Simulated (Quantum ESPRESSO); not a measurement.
# ZrO2 (Cubic zirconia): zone-centre phonons, part 3 of 4

Which modes does ZrO2 (Cubic zirconia) have at the zone centre?

Quantum ESPRESSO 7.5; DFT LDA, scalar-relativistic, plane waves, PseudoDojo norm-conserving pseudopotentials.

So far. Step 6 (Modes with the sum rule): The rule moves no optical mode by more than 0.1 cm⁻¹. Step 7 (Modes along a direction of q (1 0 0)): The field moves one mode, from 265 to 667 cm⁻¹; the others stay.

The database entry behind the starting cell differs from later determinations by our own check (about 0.5 % short), so it need not match the best structure at ambient conditions.

### 9. Zone-centre response, volume × 0.94

It starts from a fresh copy of the ground state of step 8.

File ph.in:

```
phonons
&inputph
   prefix = 'x'
   outdir = './tmp'
   fildyn = 's.dyn'
   tr2_ph = 1.0d-18
   epsil = .true.
/
0.000000000000 0.000000000000 0.000000000000
```

The run is started by

```sh
$ OMP_NUM_THREADS=1 mpirun -n 4 ph.x -nk 4 -in ph.in > ph.out
```

Output:

```text
[banners, grids, parts of the stress and lines that vanish by symmetry left out]
[banner, memory and clock lines left out]
Program PHONON v.7.5

     ./tmp/x.save/

     IMPORTANT: XC functional enforced from input :
     Exchange-correlation= PW
                           (   1   4   0   0   0   0   0)
     Any further DFT definition will be discarded
     Please, verify this is what you really want

     G-vector sticks info

     Reading collected, re-writing distributed wavefunctions in ./tmp/

     Number and degeneracy of irreps per q-point
       N         xq(1)         xq(2)         xq(3)   N irreps
       1   0.000000000   0.000000000   0.000000000       3
        3   3   3

     Calculation of q =    0.0000000   0.0000000   0.0000000

     phonons

     bravais-lattice index     =            2
     lattice parameter (alat)  =       9.3007  a.u.
     unit-cell volume          =     201.1378 (a.u.)^3
     number of atoms/cell      =            3
     number of atomic types    =            2
     kinetic-energy cut-off    =      92.0000  Ry
     charge density cut-off    =     368.0000  Ry
     convergence threshold     =      1.0E-18
     beta                      =       0.7000
     number of iterations used =            4
     Exchange-correlation= PW
                           (   1   4   0   0   0   0   0)

     celldm(1)=    9.30075  celldm(2)=    0.00000  celldm(3)=    0.00000
     celldm(4)=    0.00000  celldm(5)=    0.00000  celldm(6)=    0.00000

     crystal axes: (cart. coord. in units of alat)
               a(1) = ( -0.5000  0.0000  0.5000 )
               a(2) = (  0.0000  0.5000  0.5000 )
               a(3) = ( -0.5000  0.5000  0.0000 )

     reciprocal axes: (cart. coord. in units 2 pi/alat)
               b(1) = ( -1.0000 -1.0000  1.0000 )
               b(2) = (  1.0000  1.0000  1.0000 )
               b(3) = ( -1.0000  1.0000 -1.0000 )

     Atoms inside the unit cell:

     Cartesian axes

     site n.  atom      mass           positions (alat units)
        1  Zr     91.2240   tau(    1) = (    0.00000    0.00000    0.00000  )
        2  O      15.9990   tau(    2) = (   -0.75000    0.75000    0.75000  )
        3  O      15.9990   tau(    3) = (   -0.25000    0.25000    0.25000  )

     Computing dynamical matrix for
                    q = (   0.0000000   0.0000000   0.0000000 )

     49 Sym.Ops. (with q -> -q+G )

     G cutoff =  806.3504  (  23973 G-vectors)     FFT grid: ( 45, 45, 45)
     number of k points=    29
                       cart. coord. in units 2pi/alat
        k(    1) = (   0.0000000   0.0000000   0.0000000), wk =   0.0039062
        k(    2) = (  -0.1250000   0.1250000  -0.1250000), wk =   0.0312500
        k(    3) = (  -0.2500000   0.2500000  -0.2500000), wk =   0.0312500
        [... further k-points left out ...]

     PseudoPot. # 1 for Zr read from file:
     ./pseudo/Zr.upf
     Pseudo is Norm-conserving + core correction, Zval = 12.0
     Using radial grid of 1584 points,  6 beta functions with:
                l(1) =   0
                l(2) =   0
                l(3) =   1
                l(4) =   1
                l(5) =   2
                l(6) =   2

     PseudoPot. # 2 for O  read from file:
     ./pseudo/O.upf
     Pseudo is Norm-conserving + core correction, Zval =  6.0
     Using radial grid of  926 points,  5 beta functions with:
                l(1) =   0
                l(2) =   0
                l(3) =   1
                l(4) =   1
                l(5) =   2

     Mode symmetry, O_h (m-3m)  point group:

     Electric field:
     Dielectric constant
     Born effective charges as d Force / d E

     Atomic displacements:
     There are    3 irreducible representations

     Representation     1      3 modes -  To be done

     Representation     2      3 modes -  To be done

     Representation     3      3 modes -  To be done

     Alpha used in Ewald sum =   2.8000

     Electric Fields Calculation

      iter #   1   av.it.:   7.0
      thresh= 1.000E-02 alpha_mix =  0.700 |ddv_scf|^2 =  1.249E-08

      iter #   2   av.it.:  14.0
      thresh= 1.118E-05 alpha_mix =  0.700 |ddv_scf|^2 =  6.167E-10

      iter #   3   av.it.:  13.9
      thresh= 2.483E-06 alpha_mix =  0.700 |ddv_scf|^2 =  2.397E-11

      iter #   4   av.it.:  14.0
      thresh= 4.895E-07 alpha_mix =  0.700 |ddv_scf|^2 =  4.675E-13

      iter #   5   av.it.:  13.9
      thresh= 6.837E-08 alpha_mix =  0.700 |ddv_scf|^2 =  1.242E-14

      iter #   6   av.it.:  13.5
      thresh= 1.114E-08 alpha_mix =  0.700 |ddv_scf|^2 =  1.975E-17

      iter #   7   av.it.:  14.2
      thresh= 4.444E-10 alpha_mix =  0.700 |ddv_scf|^2 =  1.020E-18

      iter #   8   av.it.:  14.3
      thresh= 1.010E-10 alpha_mix =  0.700 |ddv_scf|^2 =  3.916E-21

     End of electric fields calculation

          Dielectric constant in cartesian axis

          (       5.725354436      -0.000000000      -0.000000000 )
          (      -0.000000000       5.725354436       0.000000000 )
          (      -0.000000000       0.000000000       5.725354436 )

          Effective charges (d Force / dE) in cartesian axis without acoustic sum rule applied (asr)

           atom    1  Zr    Mean Z*:        5.76576
      Ex  (        5.76576        0.00000        0.00000 )
      Ey  (        0.00000        5.76576       -0.00000 )
      Ez  (        0.00000       -0.00000        5.76576 )
           atom    2  O     Mean Z*:       -2.88274
      Ex  (       -2.88274        0.00000        0.00000 )
      Ey  (        0.00000       -2.88274       -0.00000 )
      Ez  (       -0.00000       -0.00000       -2.88274 )
           atom    3  O     Mean Z*:       -2.88274
      Ex  (       -2.88274        0.00000        0.00000 )
      Ey  (        0.00000       -2.88274       -0.00000 )
      Ez  (        0.00000       -0.00000       -2.88274 )

          Effective charges Sum: Mean:        0.00028
              0.00028        0.00000        0.00000
              0.00000        0.00028       -0.00000
              0.00000       -0.00000        0.00028

          Effective charges (d Force / dE) in cartesian axis with asr applied:
           atom    1  Zr    Mean Z*:        5.76567
      E*x (        5.76567       -0.00000        0.00000 )
      E*y (       -0.00000        5.76567       -0.00000 )
      E*z (        0.00000        0.00000        5.76567 )
           atom    2  O     Mean Z*:       -2.88283
      E*x (       -2.88283        0.00000       -0.00000 )
      E*y (        0.00000       -2.88283        0.00000 )
      E*z (       -0.00000       -0.00000       -2.88283 )
           atom    3  O     Mean Z*:       -2.88283
      E*x (       -2.88283        0.00000        0.00000 )
      E*y (       -0.00000       -2.88283        0.00000 )
      E*z (        0.00000       -0.00000       -2.88283 )

     Representation #   1 modes #   1   2   3

     Self-consistent Calculation

      iter #   1   av.it.:   8.1
      thresh= 1.000E-02 alpha_mix =  0.700 |ddv_scf|^2 =  8.011E-07

      iter #   2   av.it.:  14.2
      thresh= 8.950E-05 alpha_mix =  0.700 |ddv_scf|^2 =  2.604E-08

      iter #   3   av.it.:  13.9
      thresh= 1.614E-05 alpha_mix =  0.700 |ddv_scf|^2 =  4.434E-11

      iter #   4   av.it.:  14.2
      thresh= 6.659E-07 alpha_mix =  0.700 |ddv_scf|^2 =  4.193E-13

      iter #   5   av.it.:  13.9
      thresh= 6.475E-08 alpha_mix =  0.700 |ddv_scf|^2 =  3.256E-15

      iter #   6   av.it.:  14.3
      thresh= 5.706E-09 alpha_mix =  0.700 |ddv_scf|^2 =  1.451E-17

[...]
End of self-consistent calculation

     Convergence has been achieved

     Representation #   2 modes #   4   5   6

     Self-consistent Calculation

[...]
End of self-consistent calculation

     Convergence has been achieved

     Representation #   3 modes #   7   8   9

     Self-consistent Calculation

[...]
iter #   2   av.it.:  14.2
      thresh= 9.104E-05 alpha_mix =  0.700 |ddv_scf|^2 =  6.557E-08

      iter #   3   av.it.:  14.1
      thresh= 2.561E-05 alpha_mix =  0.700 |ddv_scf|^2 =  4.687E-10

      iter #   4   av.it.:  13.7
      thresh= 2.165E-06 alpha_mix =  0.700 |ddv_scf|^2 =  1.881E-12

      iter #   5   av.it.:  14.1
      thresh= 1.372E-07 alpha_mix =  0.700 |ddv_scf|^2 =  1.055E-14

      iter #   6   av.it.:  14.3
      thresh= 1.027E-08 alpha_mix =  0.700 |ddv_scf|^2 =  1.298E-16

      iter #   7   av.it.:  14.2
      thresh= 1.139E-09 alpha_mix =  0.700 |ddv_scf|^2 =  2.062E-18

      iter #   8   av.it.:  14.4
      thresh= 1.436E-10 alpha_mix =  0.700 |ddv_scf|^2 =  3.411E-20

     End of self-consistent calculation

     Convergence has been achieved

     Number of q in the star =    1
     List of q in the star:
          1   0.000000000   0.000000000   0.000000000

          Dielectric constant in cartesian axis

          (       5.725354436      -0.000000000      -0.000000000 )
          (      -0.000000000       5.725354436       0.000000000 )
          (      -0.000000000       0.000000000       5.725354436 )

          Effective charges (d Force / dE) in cartesian axis without acoustic sum rule applied (asr)

           atom    1  Zr    Mean Z*:        5.76576
      Ex  (        5.76576        0.00000        0.00000 )
      Ey  (        0.00000        5.76576       -0.00000 )
      Ez  (        0.00000       -0.00000        5.76576 )
           atom    2  O     Mean Z*:       -2.88274
      Ex  (       -2.88274        0.00000        0.00000 )
      Ey  (        0.00000       -2.88274       -0.00000 )
      Ez  (       -0.00000       -0.00000       -2.88274 )
           atom    3  O     Mean Z*:       -2.88274
      Ex  (       -2.88274        0.00000        0.00000 )
      Ey  (        0.00000       -2.88274       -0.00000 )
      Ez  (        0.00000       -0.00000       -2.88274 )

          Effective charges Sum: Mean:        0.00028
              0.00028        0.00000        0.00000
              0.00000        0.00028       -0.00000
              0.00000       -0.00000        0.00028

          Effective charges (d Force / dE) in cartesian axis with asr applied:
           atom    1  Zr    Mean Z*:        5.76567
      E*x (        5.76567       -0.00000        0.00000 )
      E*y (       -0.00000        5.76567       -0.00000 )
      E*z (        0.00000        0.00000        5.76567 )
           atom    2  O     Mean Z*:       -2.88283
      E*x (       -2.88283        0.00000       -0.00000 )
      E*y (        0.00000       -2.88283        0.00000 )
      E*z (       -0.00000       -0.00000       -2.88283 )
           atom    3  O     Mean Z*:       -2.88283
      E*x (       -2.88283        0.00000        0.00000 )
      E*y (       -0.00000       -2.88283        0.00000 )
      E*z (        0.00000       -0.00000       -2.88283 )

     Diagonalizing the dynamical matrix

     q = (    0.000000000   0.000000000   0.000000000 )

 **************************************************************************
     freq (    1) =      -0.027585 [THz] =      -0.920148 [cm-1]
     freq (    2) =      -0.027585 [THz] =      -0.920148 [cm-1]
     freq (    3) =      -0.027585 [THz] =      -0.920148 [cm-1]
     freq (    4) =       9.947397 [THz] =     331.809434 [cm-1]
     freq (    5) =       9.947397 [THz] =     331.809434 [cm-1]
     freq (    6) =       9.947397 [THz] =     331.809434 [cm-1]
     freq (    7) =      19.159895 [THz] =     639.105319 [cm-1]
     freq (    8) =      19.159895 [THz] =     639.105319 [cm-1]
     freq (    9) =      19.159895 [THz] =     639.105319 [cm-1]
 **************************************************************************

     Mode symmetry, O_h (m-3m)  point group:

     freq (   1-   3) =         -0.9  [cm-1]   --> T_1u G_15  G_4- I
     freq (   4-   6) =        331.8  [cm-1]   --> T_1u G_15  G_4- I
     freq (   7-   9) =        639.1  [cm-1]   --> T_2g G_25' G_5+ R
```

The job ended after 3.9 min (4 MPI ranks of Intel Xeon Platinum 8375C at 2.90GHz (Ice Lake), shared host).

Read from the output:

| Item | Value |
| --- | --- |
| miss of the charge sum rule | 2.80e-4 e |
| largest acoustic frequency at the zone centre before the sum rule | -0.92 cm⁻¹ |
| highest optical zone-centre mode (no LO-TO term) | 639.1 cm⁻¹ |
| lowest optical zone-centre mode | 331.8 cm⁻¹ |
| mean high-frequency dielectric constant | 5.725 |
| largest Born charge in size (third of the trace) | 5.766 e |

Born charge (rows field, columns displacement), before the sum rule (e), principal values of the symmetric part by kind of site:

```
atom  atoms with these values    low  middle   high   mean
 Zr1                        1   5.77    5.77   5.77   5.77
  O2                        2  -2.88   -2.88  -2.88  -2.88
```

In full for Zr1:

```
5.77 0.00 0.00
0.00 5.77 0.00
0.00 0.00 5.77
```

High-frequency dielectric tensor:

```
5.73 0.00 0.00
0.00 5.73 0.00
0.00 0.00 5.73
```

The highest optical mode without the LO-TO term lies at 639.1 cm⁻¹, and the lowest at 331.8 cm⁻¹.

### 10. Self-consistent run for the response, volume × 0.97

File scf.in:

```
&control
   calculation = 'scf'
   prefix = 'x'
   outdir = './tmp'
   pseudo_dir = './pseudo'
   tprnfor = .true.
   tstress = .true.
/
&system
   ibrav = 2
   celldm(1) = 9.39865761
   nat = 3
   ntyp = 2
   ecutwfc = 92.0
   occupations = 'fixed'
   nbnd = 14
/
&electrons
   conv_thr = 1.0d-12
   mixing_beta = 0.7
   electron_maxstep = 100
/
ATOMIC_SPECIES
 Zr     91.2240  Zr.upf
 O      15.9990  O.upf
ATOMIC_POSITIONS crystal
 Zr     0.000000000   0.000000000   0.000000000
 O      0.750000000   0.750000000   0.750000000
 O      0.250000000   0.250000000   0.250000000
K_POINTS automatic
 8 8 8 0 0 0
```

The run is started by

```sh
$ OMP_NUM_THREADS=1 mpirun -n 4 pw.x -nk 4 -in scf.in > scf.out
```

Output:

```text
[banners, grids, parts of the stress and lines that vanish by symmetry left out]
[banner, memory and clock lines left out]
Program PWSCF v.7.5

[...]
kinetic-energy cutoff     =      92.0000  Ry
     charge density cutoff     =     368.0000  Ry
     scf convergence threshold =      1.0E-12
[...]
Exchange-correlation= SLA  PW   NOGX NOGC
                           (   1   4   0   0   0   0   0)
[...]
48 Sym. Ops., with inversion, found
[...]
number of k points=    29
[...]
End of self-consistent calculation
[...]
highest occupied, lowest unoccupied level (ev):    13.0270   16.4635
!    total energy              =    -167.85863290 Ry
[...]
convergence has been achieved in  16 iterations
[...]
atom    1 type  1   force =    -0.00000000   -0.00000000    0.00000000
     atom    2 type  2   force =     0.00000000    0.00000000    0.00000000
     atom    3 type  2   force =     0.00000000    0.00000000    0.00000000
     Total force =     0.000000     Total SCF correction =     0.000000
[...]
total   stress  (Ry/bohr**3)                   (kbar)     P=       88.08
[...]
XML data file, charge density, pseudopotentials, collected wavefunctions
```

It took 13 s on 4 MPI ranks; 49 s of CPU time.

This step gave:

```yaml
volume_per_atom: 10.25 Å³
pressure: 8.808 GPa
gap_on_the_k_mesh: 3.437 eV
```

### 11. Linear response at Γ, volume × 0.97

It starts from a fresh copy of the ground state of step 10.

ph.in is that of step 9.

The run is started by

```sh
$ OMP_NUM_THREADS=1 mpirun -n 4 ph.x -nk 4 -in ph.in > ph.out
```

Output:

```text
[banners, grids, parts of the stress and lines that vanish by symmetry left out]
[banner, memory and clock lines left out]
Program PHONON v.7.5

[...]
Exchange-correlation= PW
                           (   1   4   0   0   0   0   0)
[...]
kinetic-energy cut-off    =      92.0000  Ry
     charge density cut-off    =     368.0000  Ry
     convergence threshold     =      1.0E-18
[...]
Exchange-correlation= PW
                           (   1   4   0   0   0   0   0)
[...]
q = (   0.0000000   0.0000000   0.0000000 )
     49 Sym.Ops. (with q -> -q+G )
     G cutoff =  823.4168  (  24693 G-vectors)     FFT grid: ( 45, 45, 45)
     number of k points=    29
[...]
Mode symmetry, O_h (m-3m)  point group:
[...]
Dielectric constant
[...]
End of electric fields calculation
          Dielectric constant in cartesian axis
          (       5.744400858       0.000000000       0.000000000 )
[...]
Effective charges Sum: Mean:        0.00030
[...]
Effective charges (d Force / dE) in cartesian axis with asr applied:
           atom    1  Zr    Mean Z*:        5.75256
[...]
atom    2  O     Mean Z*:       -2.87628
[...]
atom    3  O     Mean Z*:       -2.87628
[...]
q = (    0.000000000   0.000000000   0.000000000 )
[...]
freq (    1) =      -0.029395 [THz] =      -0.980527 [cm-1]
     freq (    2) =      -0.029395 [THz] =      -0.980527 [cm-1]
     freq (    3) =      -0.029395 [THz] =      -0.980527 [cm-1]
     freq (    4) =       8.944368 [THz] =     298.352018 [cm-1]
     freq (    5) =       8.944368 [THz] =     298.352018 [cm-1]
     freq (    6) =       8.944368 [THz] =     298.352018 [cm-1]
     freq (    7) =      18.290850 [THz] =     610.117073 [cm-1]
     freq (    8) =      18.290850 [THz] =     610.117073 [cm-1]
     freq (    9) =      18.290850 [THz] =     610.117073 [cm-1]
[...]
Mode symmetry, O_h (m-3m)  point group:
     freq (   1-   3) =         -1.0  [cm-1]   --> T_1u G_15  G_4- I
     freq (   4-   6) =        298.4  [cm-1]   --> T_1u G_15  G_4- I
     freq (   7-   9) =        610.1  [cm-1]   --> T_2g G_25' G_5+ R
```

Elapsed: 3.7 min, on 4 MPI ranks; 15 min of CPU time.

Read from the output:

```
miss of the charge sum rule                                       : 3.00e-4 e
largest acoustic frequency at the zone centre before the sum rule : -0.98 cm⁻¹
highest optical zone-centre mode (no LO-TO term)                  : 610.1 cm⁻¹
lowest optical zone-centre mode                                   : 298.4 cm⁻¹
mean high-frequency dielectric constant                           : 5.744
largest Born charge in size (third of the trace)                  : 5.753 e
```

Born charge (rows field, columns displacement), before the sum rule (e), principal values of the symmetric part by kind of site:

```
atom  atoms with these values    low  middle   high   mean
 Zr1                        1   5.75    5.75   5.75   5.75
  O2                        2  -2.88   -2.88  -2.88  -2.88
```

In full for Zr1:

```
5.75 0.00 0.00
0.00 5.75 0.00
0.00 0.00 5.75
```

The highest optical mode without the LO-TO term lies at 610.1 cm⁻¹, -29.0 from the run before, and the lowest at 298.4 cm⁻¹.

### 12. Ground state, volume × 1.03

Edit scf.in of step 10 so:

```diff
@@ -10,3 +10,3 @@
    ibrav = 2
-   celldm(1) = 9.39865761
+   celldm(1) = 9.58858066
    nat = 3
```

The run is started by

```sh
$ OMP_NUM_THREADS=1 mpirun -n 4 pw.x -nk 4 -in scf.in > scf.out
```

Output:

```text
[banners, grids, parts of the stress and lines that vanish by symmetry left out]
[banner, memory and clock lines left out]
Program PWSCF v.7.5

[...]
kinetic-energy cutoff     =      92.0000  Ry
     charge density cutoff     =     368.0000  Ry
     scf convergence threshold =      1.0E-12
[...]
Exchange-correlation= SLA  PW   NOGX NOGC
                           (   1   4   0   0   0   0   0)
[...]
48 Sym. Ops., with inversion, found
[...]
number of k points=    29
[...]
End of self-consistent calculation
[...]
highest occupied, lowest unoccupied level (ev):    12.0105   15.2901
!    total energy              =    -167.85882360 Ry
[...]
convergence has been achieved in  14 iterations
[...]
atom    1 type  1   force =     0.00000000    0.00000000   -0.00000000
     atom    2 type  2   force =     0.00000000    0.00000000    0.00000000
     atom    3 type  2   force =     0.00000000    0.00000000    0.00000000
     Total force =     0.000000     Total SCF correction =     0.000000
[...]
total   stress  (Ry/bohr**3)                   (kbar)     P=      -75.30
[...]
XML data file, charge density, pseudopotentials, collected wavefunctions
```

It took 12 s on 4 MPI ranks; 46 s of CPU time.

This step gave:

- volume per atom: 10.89 Å³
- pressure: -7.530 GPa
- gap on the k-mesh: 3.280 eV

(Continued in part 4 of 4.)

[Host names and launcher messages were left out of these logs when they were recorded.]

[Logs are printed without paths, hosts, clocks, repeated set-up lines and the standing remarks that a program may print on its own settings, such as how far it seeks lower states.]

[Hosts, paths, dates, database ids (printed as entryN), source tags and the programs' standing remarks are cut or masked in the printed files.]
